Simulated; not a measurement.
# SnS: second-harmonic generation and kin

Aim: the second-order susceptibility of SnS, which has no centre of inversion.

Program: an electronic-structure code. Level of theory: DFT, PBE, plane-wave PAW, default files, scalar-relativistic, independent-particle optical response without local fields. Results are calculated unless marked as measured.

## Step 1: Starting point

The cell holds 4 atoms: 2 Sn and 2 S. Cell: a = 4.334 Å, b = 3.987 Å, c = 29.651 Å, α = 90.0°, β = 90.0°, γ = 90.0°. It derives from SnS. One layer cut from layered SnS. Vacuum lies along c. The height across the vacuum is the one that the program set for its solve, not the one typed.

## Step 2: Relaxation

Spectra hang on bond lengths, so the cell is first brought to its minimum.

This step: DFT, PBE, plane-wave PAW, default files, scalar-relativistic, relaxation.

File input.yaml:

```yaml
crystal:
  lattice:
    - [4.334, 0.0, 0.0]
    - [0.0, 3.987, 0.0]
    - [0.0, 0.0, 18.92544]
  atoms:
    - { symbol: Sn, position: [0.0, 0.0, 0.57728856] }
    - { symbol: Sn, position: [0.5, 0.5, 0.42271144] }
    - { symbol: S, position: [0.0991, 0.0, 0.44034696] }
    - { symbol: S, position: [0.5991, 0.5, 0.55965304] }
  periodic: [true, true, false]
kpoints:
  mp_grid: { grid: [6, 7, 1] }
scf:
  occupations: { method: fermi_dirac, width: 0.05 }
hamiltonian:
  xc: pbe
  pseudopotentials: { kind: paw }
output:
  forces: true
  stress: true
relax:
  f_tol: 0.02
  max_steps: 50
  cell: {}
```

The run is started by

```
dft run input.yaml --threads 4 --pin off --max-ram 8192MiB --backend cpu --events-out ev --progress --plain --runs-dir out
```

Numbers of over 12 decimals in the logs are rounded to 6 here.

Log:

```text
[...]
F+E_penalty+E_count = -13854.19819016 eV   max|allowed force component| = 5.737e-4 eV/Å   (the final SCF, on the basis selected at the relaxed cell)
  cell:  # Å, volume = 522.4662 Å³
    - [4.333210, 0.0, 0.0]
    - [0.0, 4.066407, 0.0]
    - [0.0, 0.0, 29.650880]
  atoms:
    - { symbol: Sn, position: [0.00788337, 0, 0.367282] }
    - { symbol: Sn, position: [0.507883, 0.500000, 0.270994] }
    - { symbol: S, position: [0.091217, 0, 0.280681] }
    - { symbol: S, position: [0.591217, 0.500000, 0.357595] }
[key lines of the parts left out:]
SCF converged after 6 iterations
Free energy (F): -13854.198190 eV
Fermi energy:    -3.954665 eV
P = ½ c Tr σ = -0.0112 N/m
```

It took 26 s on 4 threads of Arm Neoverse V2, shared host; peak memory 0.76 GiB; 95 s of CPU time.

With the open boundary the program solves in a cell lengthened to 29.7 Å along the normal; volumes below are of that cell.

Relaxation path:

| step | energy less that of the first step (eV) | largest force component (eV/Å) | volume (Å³) |
| --- | --- | --- | --- |
| 1 | 0.0000 | 0.1913 | 512.36 |
| 2 | -0.0188 | 0.0851 | 521.30 |
| 3 | -0.0218 | 0.0307 | 523.67 |
| 4 | -0.0225 | 0.0084 | 524.89 |
| 5 | -0.0229 | 0.0053 | 524.86 |
| 6 | -0.0236 | 0.0005 | 522.47 |
| 7* | -0.0240 | 0.0006 | 522.47 |

Relaxation steps marked * repeat the geometry before them on a plane-wave basis chosen anew for their cell, so energy and pressure can jump there.

Forces are held to the 4 operations that the run works with; a distortion that breaks them can't arise in this run.

| cell as run | before | after | change |
| --- | --- | --- | --- |
| a (Å) | 4.334 | 4.333 | -0.0 % |
| b (Å) | 3.987 | 4.066 | +2.0 % |

The atoms that moved most (Å, along periodic axes as changes of fractional coordinates times the final cell, across vacuum about the mean position):

| atom | dx | dy | dz | length |
| --- | --- | --- | --- | --- |
| Sn2 | 0.034 | 0.000 | 0.035 | 0.049 |
| Sn1 | 0.034 | 0.000 | -0.035 | 0.049 |
| S4 | -0.034 | 0.000 | 0.011 | 0.036 |
| S3 | -0.034 | 0.000 | -0.011 | 0.036 |

The relaxed structure:

```xyz
4
Lattice="4.3332 0.0000 0.0000 0.0000 4.0664 0.0000 0.0000 0.0000 29.6509" Properties=species:S:1:pos:R:3
Sn    0.0342    0.0000   10.8902
Sn    2.2008    2.0332    8.0352
S     0.3953    0.0000    8.3224
S     2.5619    2.0332   10.6030
```

The relaxation ends with a largest force component of 5.7e-4 eV/Å.

## Step 3: Ground state and bands

First the ground state: is it a metal or has it a gap?

This step: DFT, PBE, plane-wave PAW, default files, scalar-relativistic, ground state.

File input.yaml:

```yaml
crystal:
  lattice:
    - [4.333209989, 0.0, 0.0]
    - [0.0, 4.0664074437, 0.0]
    - [0.0, 0.0, 17.86]
  atoms:
    - { symbol: Sn, position: [0.0078833684, 0.0, 0.5799282411] }
    - { symbol: Sn, position: [0.5078833684, 0.5, 0.4200717589] }
    - { symbol: S, position: [0.0912166316, 0.0, 0.4361547751] }
    - { symbol: S, position: [0.5912166316, 0.5, 0.5638452249] }
kpoints:
  mp_grid: { grid: [6, 7, 1] }
  band_path:
    path:
      - [0.0, 0.0, 0.0]
      - [-0.5, 0.0, 0.0]
      - [-0.5, -0.5, 0.0]
      - [0.0, -0.5, 0.0]
      - [0.0, 0.0, 0.0]
      - [-0.5, -0.5, 0.0]
    npoints: 12
scf:
  occupations: { method: fermi_dirac, width: 0.05 }
  n_extra_bands: 8
hamiltonian:
  xc: pbe
  pseudopotentials: { kind: paw }
output:
  forces: true
  stress: true
  populations: true
  write_bands: true
```

Log:

```text
[...]
Crystal: 4 atoms, lattice volume = 314.704 Å³
Basis set: ecut = 420 eV, 6141 PW (Γ), exchange–correlation on 60×60×240 points (8 copies of the dense FFT grid, shifted against one another)
Bands: 28, of which v1, the nominal top of the filled ones, is band 20 counted from 1 (19 counted from 0)
[...]
k-points: 16 of 42 (time reversal used)
[...]
SCF 1 converged in 7 iterations: F = -13854.198192 eV  dr2 = 3.52e-8
[...]
SCF converged after 7 iterations
Free energy (F): -13854.198192 eV
[...]
Fermi energy:    -0.076959 eV
[...]
```

The job ended after 7.8 s (4 threads; peak memory 0.71 GiB).

Numbers from this step:

```
free energy                  : -13854.1982 eV
Fermi energy                 : -0.07696 eV
gap by band count            : 1.621 eV
electrons                    : 40
symmetry operations          : 4
gap on the path              : 1.498 eV
least direct gap on the path : 1.659 eV
```

There is a gap, 1.50 eV on the path.

## Step 4: Spectrum

The spectrum is a sum over vertical transitions between filled and empty bands at the fixed density, so many empty bands are needed.

This step: DFT, PBE, plane-wave PAW, default files, scalar-relativistic, independent-particle optical response without local fields.

input.yaml, the sections that differ from step 3:

```yaml
kpoints:
  mp_grid: { grid: [6, 7, 1] }
scf:
  occupations: { method: fixed }
output:
  optics:
    e_range: [0, 15]
    de: 0.05
    sigma: 0.15
    nscf_kmesh: { grid: [12, 12, 1] }
    bands: { spectra_wanted_up_to: 15 }
# crystal, hamiltonian: as in step 3
```

Log:

```text
[...]
Crystal: 4 atoms, lattice volume = 314.704 Å³
Basis set: ecut = 420 eV, 6141 PW (Γ)
Bands: 24, of which v1, the nominal top of the filled ones, is band 20 counted from 1 (19 counted from 0)
Symmetry: 4 space group operations
[...]
k-points: 16 of 42 (time reversal used)
[...]
SCF iter   1: F=—  HF=-13854.199154 eV  |F-HF|=—  |Δ(HF+E_count)|=         —  Δρ=1.20e-3  dr2=9.45e-3  ethr=1.77e-3  ⟨swp⟩=4.9  Hψ=1576  notcnv=0  defer=29
[...]
SCF iter  10: F=-13854.198187 eV  HF=-13854.198187 eV  |F-HF|=1.27e-11  |Δ(HF+E_count)|=  1.46e-11  Δρ=3.44e-8  dr2=6.05e-12  ethr=1.00e-12  ⟨swp⟩=7.5  Hψ=1594  notcnv=0
SCF 1 converged in 10 iterations: F = -13854.198187 eV  dr2 = 6.05e-12
[...]
NSCF: frozen V_eff on 49 k-points
[...]
output.optics: what the bands over the 88 summed would add to eps1, eps2 and the energy-loss function is held between a lower and an upper bound (7 Lanczos steps). eps1, eps2 and their loss function (loss_summed_bands) are given on every row as the summed bands alone make them. Along an axis, on a row where the two bounds hold the loss function to about 1 % of the greater of itself and 0.5 % of |1/eps|, its cell (loss_completed) is given, with the completed eps1 and eps2 that it is formed of (a cell that is left empty reads nan in the table and null in the record). The two bounds hold it so along every axis on all 301 rows up to 15.000 eV. [rest of the remark cut]
SCF converged after 10 iterations
Free energy (F): -13854.198187 eV
[...]
Internal energy: -13854.198187 eV  (E = F + TS)
E sigma→0 (E₀):  -13854.198187 eV
Fermi energy:    -0.895134 eV
[...]
--- Band table (eV; the first three rows and the last of 16) ---
  k-point 0: bands = [... 16 lower, -3.7127, -2.4596, -2.4447, -0.9307, 0.9556, 2.6162, 3.0112, 3.3002]
  k-point 1: bands = [... 16 lower, -3.5456, -2.4654, -2.0435, -1.0378, 1.1174, 2.5786, 2.9494, 3.0074]
  k-point 2: bands = [... 16 lower, -3.1376, -2.3846, -1.4031, -1.3402, 1.2845, 1.5951, 2.3316, 2.6302]
  k-point 15: bands = [... 16 lower, -3.8014, -3.8014, -2.2134, -2.2134, 2.7817, 2.7817, 3.6747, 3.6747]
```

It took 84 s on 4 threads; peak memory 1.7 GiB; 5.5 min of CPU time.

Numbers from this step:

- static polarisability along x: 6.050 Å
- onset (0.5 % absorbance, or the direct gap if higher): 1.659 eV
- strongest absorbance peak: 3.268 eV
- peak absorbance: 20.77 %
- least direct gap on the mesh: 1.659 eV
- bands summed: 88
- spectra valid up to: 20.35 eV
- program's estimate of the k-sum error in Im epsilon: 0.05 %
- electrons in the f-sum: 22.62

The absorbance of the free sheet has structure finer than the step of the table below, so its rows give means over 0.5 eV, whole bins alone (the curve runs from 0 to 15 eV). Peaks (eV: height): E ∥ x 2.50: 19.0, 3.25: 20.7, 6.80: 10.9, 8.30: 9.06; E ∥ y 2.50: 19.5, 3.30: 20.0, 6.75: 11.1, 8.20: 9.37.

Table of absorbance of the free sheet by photon energy; means over each step:

| photon energy (eV) | E ∥ x (%) | E ∥ y (%) |
| --- | --- | --- |
| 1.0 | 3.8e-5 | 0 |
| 1.5 | 1.02 | 0.200 |
| 2.0 | 4.73 | 4.65 |
| 2.5 | 14.9 | 15.5 |
| 3.0 | 13.6 | 14.2 |
| 3.5 | 17.8 | 17.7 |
| 4.0 | 13.7 | 14.5 |
| 4.5 | 11.0 | 12.2 |
| 5.0 | 10.3 | 10.6 |
| 5.5 | 8.45 | 8.82 |
| 6.0 | 7.50 | 8.75 |
| 6.5 | 9.24 | 10.5 |
| 7.0 | 8.48 | 8.00 |
| 7.5 | 5.50 | 4.67 |
| 8.0 | 6.04 | 7.24 |
| 8.5 | 7.38 | 7.58 |
| 9.0 | 6.80 | 6.64 |
| 9.5 | 7.06 | 5.89 |
| 10.0 | 6.03 | 4.54 |
| 10.5 | 5.55 | 4.28 |
| 11.0 | 4.66 | 4.05 |
| 11.5 | 4.35 | 3.57 |
| 12.0 | 2.86 | 3.03 |
| 12.5 | 2.74 | 2.80 |
| 13.0 | 2.47 | 2.30 |
| 13.5 | 2.40 | 2.27 |
| 14.0 | 2.04 | 2.00 |
| 14.5 | 1.77 | 1.88 |

## Step 5: Second-order susceptibility

Perturbation theory gives the static χ(2) as a third derivative of the energy, with local fields and without empty bands; it vanishes with a centre of inversion.

This step: DFT, PBE, plane-wave PAW, default files, scalar-relativistic, static second-order response by perturbation theory.

input.yaml, the sections that differ from step 4:

```yaml
crystal:
  lattice:
    - [4.333209989, 0.0, 0.0]
    - [0.0, 4.0664074437, 0.0]
    - [0.0, 0.0, 17.86]
  atoms:
    - { symbol: Sn, position: [0.0078833684, 0.0, 0.5799282411] }
    - { symbol: Sn, position: [0.5078833684, 0.5, 0.4200717589] }
    - { symbol: S, position: [0.0912166316, 0.0, 0.4361547751] }
    - { symbol: S, position: [0.5912166316, 0.5, 0.5638452249] }
  periodic: [true, true, false]
dielectric:
  raman: true
# kpoints, scf, hamiltonian: as in step 4
# output: removed
```

Log:

```text
[...]
Crystal: 4 atoms, lattice volume = 519.985 Å³
Basis set: ecut = 420 eV, 10137 PW (Γ), exchange–correlation on 60×60×400 points (8 copies of the dense FFT grid, shifted against one another)
Bands: 24, of which v1, the nominal top of the filled ones, is band 20 counted from 1 (19 counted from 0)
[...]
k-points: 22 of 42 (irreducible under 1 space group operation, time reversal used)
[...]
SCF 1 converged in 9 iterations: F = -13854.198188 eV  dr2 = 8.24e-11
[...]
DFPT response loops at Γ: preconditioner auto → none (the input reference at scf.mixing.eps_inf says where Resta's filter doesn't serve); β = 0.50; Broyden in place of MSR1
[...]
Bands: 21, of which v1, the nominal top of the filled ones, is band 20 counted from 1 (19 counted from 0)
k-points: 72 of 288 (irreducible under 2 space group operations, time reversal used)
[...]
SCF 1 converged in 7 iterations: F = -13854.188077 eV  dr2 = 3.46e-12
[...]
SCF converged after 9 iterations
Free energy (F): -13854.198188 eV
[...]
Fermi energy:    -4.772910 eV
[...]
ε∞ (high-frequency dielectric tensor):
[...]
α∞ (the layer's polarisability for a field applied outside it; Å, Gaussian; ε∞ is over the cell's 29.510 Å):
[...]
solved inside a basis spanned on kpoints, on 12×12×2 k-points: ε∞ is read to err by 1.3e-2, Z* by 1.7e-2 e (field_mesh: kpoints solves on kpoints); Z* is corrected for what the basis lacks
[...]
```

The job ended after 10 min (4 threads; peak memory 3 GiB; 38 min of CPU time).

This step gave:

```
largest chi(2) component at low energy : 153.1 nm pm/V
```

Static second-order susceptibility, cell value times cell height. Chi2, by row:

| component | χ(2) (nm·pm/V) |
| --- | --- |
| xxx | 153.1 |
| xyy | 135.1 |

## Step 6: Outcome

| Quantity | Value |
| --- | --- |
| gap on the path | 1.50 eV |
| least direct gap on the path | 1.66 eV |
| static polarisability along x | 6.05 Å |
| onset (0.5 % absorbance, or the direct gap if higher) | 1.66 eV |
| strongest absorbance peak | 3.27 eV |
| peak absorbance | 20.8 % |
| largest chi(2) component at low energy (second-order susceptibility) | 153 nm pm/V |

What this shows: The largest component at low energy is 153 nm pm/V. In the base spectrum excitons and phonon-assisted transitions are missing, and so are local fields; PBE gaps are as a rule too small, which pulls the onset down and the polarisability up. In the base run ε includes the program's bounded estimate of what the bands above those summed add. Spin-orbit coupling is left out although heavy atoms are present. In the base run the cell is 17.9 Å high, and the in-plane polarisability is (ε − 1) times that height over 4π; a run in another cell uses its own height.

[Logs are printed without paths, hosts, clocks, repeated set-up lines and the standing remarks that a program may print on its own settings, such as how far it seeks lower states.]

[Hosts, paths, dates, database ids (printed as entryN), source tags and the programs' standing remarks are cut or masked in the printed files.]
